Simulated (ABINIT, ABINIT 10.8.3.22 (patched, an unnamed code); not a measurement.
## A GW chain in ABINIT: BaTe (Fm-3m)

Aim: the G0W0 gap of BaTe (Fm-3m) on PBE, step by step.

Main program and level: ABINIT 10.8.3.22 (patched build); PBE and many-body steps on it, plane waves.

The database entry behind the starting cell differs from later determinations by our own check (about 0.2 % short), so it need not match the best structure at ambient conditions.

## 1. The starting structure

Symmetry: Fm-3m, No. 225, cubic system. Conventional cell: a = 6.986 Å, b = 6.986 Å, c = 6.986 Å, α = 90.00°, β = 90.00°, γ = 90.00°. Nearest to Ba lie 6 Te at 3.49 Å. Te has 6 Ba at 3.49 Å nearest. Farther neighbours and most contacts between anions are not listed.

The cell and positions come from the Crystallography Open Database and are kept as given unless a step says otherwise. Spin-orbit coupling is left out unless a step names it.

## 2. Ground state

This step: ABINIT 10.8.3.22 (patched build); DFT, PBE, plane waves, norm-conserving pseudopotentials.

The ground-state density comes first.

Contents of run.abi:

```
acell 3*1.0 Angstrom
rprim 
  -0.000000000000 3.493000000000 3.493000000000
  3.493000000000 -0.000000000000 3.493000000000
  3.493000000000 3.493000000000 -0.000000000000
ntypat 2
znucl 56 52
natom 2
typat 1 2
xred 
  0.000000000000 0.000000000000 0.000000000000
  0.500000000000 0.500000000000 0.500000000000
pp_dirpath "pseudos"
pseudos "Ba.upf, Te.upf"
ecut 34
ngkpt 6 6 6
nshiftk 1
shiftk 0 0 0
kptopt 1
chksymbreak 0
nband 18
occopt 1
tolvrs 1e-10
nstep 60
prtwf 0
optforces 0
optstress 0
indata_prefix "in"
outdata_prefix "out"
tmpdata_prefix "tmp"
```

Run with:

```sh
> abinit run.abi > log
```

Numbers of over 12 decimals in the logs are rounded to 6 here.

What it wrote:

```text
.Version 10.8.3.22 of ABINIT. v10.8.2 released Aug 2026.

 Symmetries : space group Fm -3 m (#225); Bravais cF (face-center cubic)
================================================================================
 Values of the parameters that define the memory need of the present run
     intxc =       0    ionmov =       0      iscf =       7    lmnmax =       6
     lnmax =       6     mgfft =      50  mpssoang =       3    mqgrid =    3001
     natom =       2  nloc_mem =       1    nspden =       1   nspinor =       1
    nsppol =       1      nsym =      48    n1xccc =    2501    ntypat =       2
    occopt =       1   xclevel =       2
-    mband =          18        mffmem =           1         mkmem =          16
       mpw =        5472          nfft =      125000          nkpt =          16
================================================================================
  Rough estimation (10% accuracy) of disk space for files :
================================================================================

--------------------------------------------------------------------------------
------------- Echo of variables that govern the present computation ------------
--------------------------------------------------------------------------------
 -outvars: echo values of preprocessed input variables --------
            acell      1.8897261259E+00  1.8897261259E+00  1.8897261259E+00 Bohr

      chksymbreak           0
             ecut      3.40000000E+01 Hartree
-          fftalg         112

              ixc     -101130
              kpt      0.00000000E+00  0.00000000E+00  0.00000000E+00
                       1.66666667E-01  0.00000000E+00  0.00000000E+00
                       3.33333333E-01  0.00000000E+00  0.00000000E+00
                       5.00000000E-01  0.00000000E+00  0.00000000E+00
                       1.66666667E-01  1.66666667E-01  0.00000000E+00
                       3.33333333E-01  1.66666667E-01  0.00000000E+00
                       5.00000000E-01  1.66666667E-01  0.00000000E+00
                      -3.33333333E-01  1.66666667E-01  0.00000000E+00
                      -1.66666667E-01  1.66666667E-01  0.00000000E+00
   [... 5 further rows ...]
                      -3.33333333E-01  3.33333333E-01  1.66666667E-01
                      -3.33333333E-01  5.00000000E-01  1.66666667E-01
         kptrlatt        6    0    0      0    6    0      0    0    6
          kptrlen      5.60097586E+01
P           mkmem          16
            natom           2
            nband          18
            ngfft          50      50      50
             nkpt          16
            nstep          60
             nsym          48
           ntypat           2
              occ      2.000000  2.000000  2.000000  2.000000  2.000000  2.000000
                       2.000000  2.000000  2.000000  2.000000  2.000000  2.000000
                       2.000000  0.000000  0.000000  0.000000  0.000000  0.000000
        optforces           0
        optstress           0
            prtwf           0
            rprim     -0.0000000000E+00  3.4930000000E+00  3.4930000000E+00
[...]
spgroup         225

           tolvrs      1.00000000E-10

             xred      0.0000000000E+00  0.0000000000E+00  0.0000000000E+00
[...]
znucl       56.00000   52.00000

================================================================================

 chkinp: Checking input parameters for consistency.

================================================================================
== DATASET  1 ==================================================================
-   mpi_nproc: 1, omp_nthreads: -1 (-1 if OMP is not activated)

--- !DatasetInfo
iteration_state: {dtset: 1, }
dimensions: {natom: 2, nkpt: 16, mband: 18, nsppol: 1, nspinor: 1, nspden: 1, mpw: 5472, }
cutoff_energies: {ecut:  34.0, pawecutdg:  -1.0, }
electrons: {nelect:   2.60000000E+01, charge:   0.00000000E+00, occopt:   1.00000000E+00, tsmear:   1.00000000E-02, }

 Real(R)+Recip(G) space primitive vectors, cartesian coordinates (Bohr,Bohr^-1):
 R(1)=  0.0000000  6.6008134  6.6008134  G(1)= -0.0757482  0.0757482  0.0757482
 R(2)=  6.6008134  0.0000000  6.6008134  G(2)=  0.0757482 -0.0757482  0.0757482
 R(3)=  6.6008134  6.6008134  0.0000000  G(3)=  0.0757482  0.0757482 -0.0757482
 Unit cell volume ucvol=  5.7520461E+02 bohr^3
 Angles (23,13,12)=  6.00000000E+01  6.00000000E+01  6.00000000E+01 degrees

 getcut: wavevector=  0.0000  0.0000  0.0000  ngfft=  50  50  50
         ecut(hartree)=     34.000   => boxcut(ratio)=   2.04139

--- Pseudopotential description ------------------------------------------------
- Ba Generated using ONCVPSP code by D. R. Hamann
- 56.00000  10.00000  171031                  znucl, zion, pspdat
12 -101130 2 -1 1958                          pspcod,pspxc,lmax,lloc,mmax
     nproj     2     2     2
  pspatm : epsatm=   26.75150155
         --- l  ekb(1:nproj) -->
[...]
pspatm: atomic psp has been read  and splines computed

- Te Generated using ONCVPSP code by D. R. Hamann
- 52.00000  16.00000  171031                  znucl, zion, pspdat
12 -101130 2 -1 1294                          pspcod,pspxc,lmax,lloc,mmax
     nproj     2     2     2
  pspatm : epsatm=   36.72599971
         --- l  ekb(1:nproj) -->
[...]
2   -5.988876   -1.858037
 pspatm: atomic psp has been read  and splines computed

   1.65041503E+03                                ecore*ucvol(ha*bohr**3)
--------------------------------------------------------------------------------

_setup2: Arith. and geom. avg. npw (full set) are    5446.310    5446.290

================================================================================

--- !BeginCycle
iteration_state: {dtset: 1, }
solver: {iscf: 7, nstep: 60, nline: 4, wfoptalg: 0, }
tolerances: {tolvrs: 1.00E-10, }

     iter   Etot(hartree)      deltaE(h)  residm     vres2
 ETOT  1  -132.97087264601    -1.330E+02 7.072E-01 5.501E+01
 ETOT  2  -133.08011765568    -1.092E-01 4.612E-03 3.914E+00
 ETOT  3  -133.08074402049    -6.264E-04 4.255E-04 1.136E-01
 ETOT  4  -133.08074975497    -5.734E-06 4.372E-04 1.364E-02
 ETOT  5  -133.08075025555    -5.006E-07 3.298E-04 1.105E-03
 ETOT  6  -133.08075030387    -4.832E-08 2.112E-04 3.496E-05
 ETOT  7  -133.08075030570    -1.837E-09 2.023E-04 5.820E-07
 ETOT  8  -133.08075030581    -1.115E-10 1.169E-04 2.521E-08
 ETOT  9  -133.08075030581     1.762E-12 1.058E-04 2.196E-10
 ETOT 10  -133.08075030581     4.036E-12 5.779E-05 2.127E-12

 At SCF step   10       vres2   =  2.13E-12 < tolvrs=  1.00E-10 =>converged.

--- !ResultsGS
iteration_state: {dtset: 1, }
comment   : Summary of ground state results
lattice_vectors:
- [ -0.0000000,   6.6008134,   6.6008134, ]
- [  6.6008134,  -0.0000000,   6.6008134, ]
- [  6.6008134,   6.6008134,  -0.0000000, ]
lattice_lengths: [   9.33496,    9.33496,    9.33496, ]
lattice_angles: [ 60.000,  60.000,  60.000, ] # degrees, (23, 13, 12)
lattice_volume:   5.7520461E+02
convergence: {deltae:  4.036E-12, res2:  2.127E-12, residm:  5.779E-05, diffor:  0.000E+00, }
etotal    :  -1.33080750E+02
entropy   :   0.00000000E+00
fermie    :   1.33616166E-01
cartesian_stress_tensor: null
pressure_GPa: null
xred      :
- [  0.0000E+00,   0.0000E+00,   0.0000E+00, Ba]
- [  5.0000E-01,   5.0000E-01,   5.0000E-01, Te]
cartesian_forces: null
force_length_stats: {min: null, max: null, mean: null, }

 Integrated electronic density in atomic spheres:
 ------------------------------------------------
 Atom  Sphere_radius  Integrated_density
    1        2.00000          5.18771029
    2        2.00000         11.93049629
================================================================================

 ----iterations are completed or convergence reached----

 Mean square residual over all n,k,spin=   24.467E-08; max=  57.793E-06
 reduced coordinates (array xred) for    2 atoms
       0.000000000000      0.000000000000      0.000000000000
       0.500000000000      0.500000000000      0.500000000000
 rms dE/dt=  0.0000E+00; max dE/dt=  0.0000E+00; dE/dt below (all hartree)
    1       0.000000000000      0.000000000000      0.000000000000
    2       0.000000000000      0.000000000000      0.000000000000

 cartesian coordinates (angstrom) at end:
    1      0.000000     0.000000     0.000000
    2      3.493000     3.493000     3.493000
 length scales=  1.889726125908  1.889726125908  1.889726125908 bohr
              =  1.000000000000  1.000000000000  1.000000000000 angstroms
 prteigrs : about to open file out_EIG
 Fermi (or HOMO) energy (hartree) =   0.13362   Average Vxc (hartree)=  -0.31650
 Eigenvalues (hartree) for nkpt=  16  k points:
 kpt#   1, nband= 18, wtk=  0.00463, kpt=  0.0000  0.0000  0.0000 (reduced coord)
  -1.15237   -1.15237   -1.15202   -1.15202   -1.15202   -0.85830   -0.31210   -0.31210
  -0.31210   -0.21706    0.13362    0.13362    0.13362    0.24209    0.24232    0.24232
   0.24232    0.26525
 prteigrs : prtvol=0 or 1, do not print more k-points.

--- !EnergyTerms
iteration_state     : {dtset: 1, }
comment             : Components of total free energy in Hartree
kinetic             :  6.34345605591481E+01
hartree             :  3.49334269129719E+01
xc                  : -3.13434057337857E+01
Ewald energy        : -7.50258079633520E+01
psp_core            :  2.86926602702959E+00
local_psp           : -1.01971350045415E+02
non_local_psp       : -2.59774400624060E+01
total_energy        : -1.33080750305809E+02
total_energy_eV     : -3.62131169847632E+03
band_energy         : -1.49672873647019E+01

== END DATASET(S) ==============================================================
================================================================================

 -outvars: echo values of variables after computation  --------
           etotal     -1.3308075031E+02
            nband          18
             nkpt          16
          spgroup         225
 [... the other variables as echoed above ...]

 Calculation completed.
```

The job ended after 51 s (1 MPI rank of Arm Neoverse V1, shared host; peak memory 0.11 GiB).

Numbers from this step:

- total energy: -3621.3117 eV
- gap: 1.541 eV
- k of the valence top: 0, 0, 0
- k of the conduction bottom: 0.5, 0.5, 0
- least direct gap: 1.914 eV

The gap is indirect, with the least direct gap 0.37 eV higher.

[end of part 1 of 3]

[Paths, hosts, dates, memory and timing lines, banners, echoed tables and standing remarks are left out of the program output.]

[Logs are printed without paths, hosts, clocks, repeated set-up lines and the standing remarks that a program may print on its own settings, such as how far it seeks lower states.]

[Runs of the session that timed out or met a known fault of the program may be left out.]

[Hosts, paths, dates, database ids (printed as entryN), source tags and the programs' standing remarks are cut or masked in the printed files.]

[G0W0 gaps are taken among the corrected bands and points alone; a level outside them can change the order at an edge.]

[Where the unnamed code stands beside ABINIT at settings called matched, ABINIT's density can come from a denser mesh and the files from another edition; pairs whose starting gaps differed by over 0.03 eV were left out, so agreement reads better than it is.]
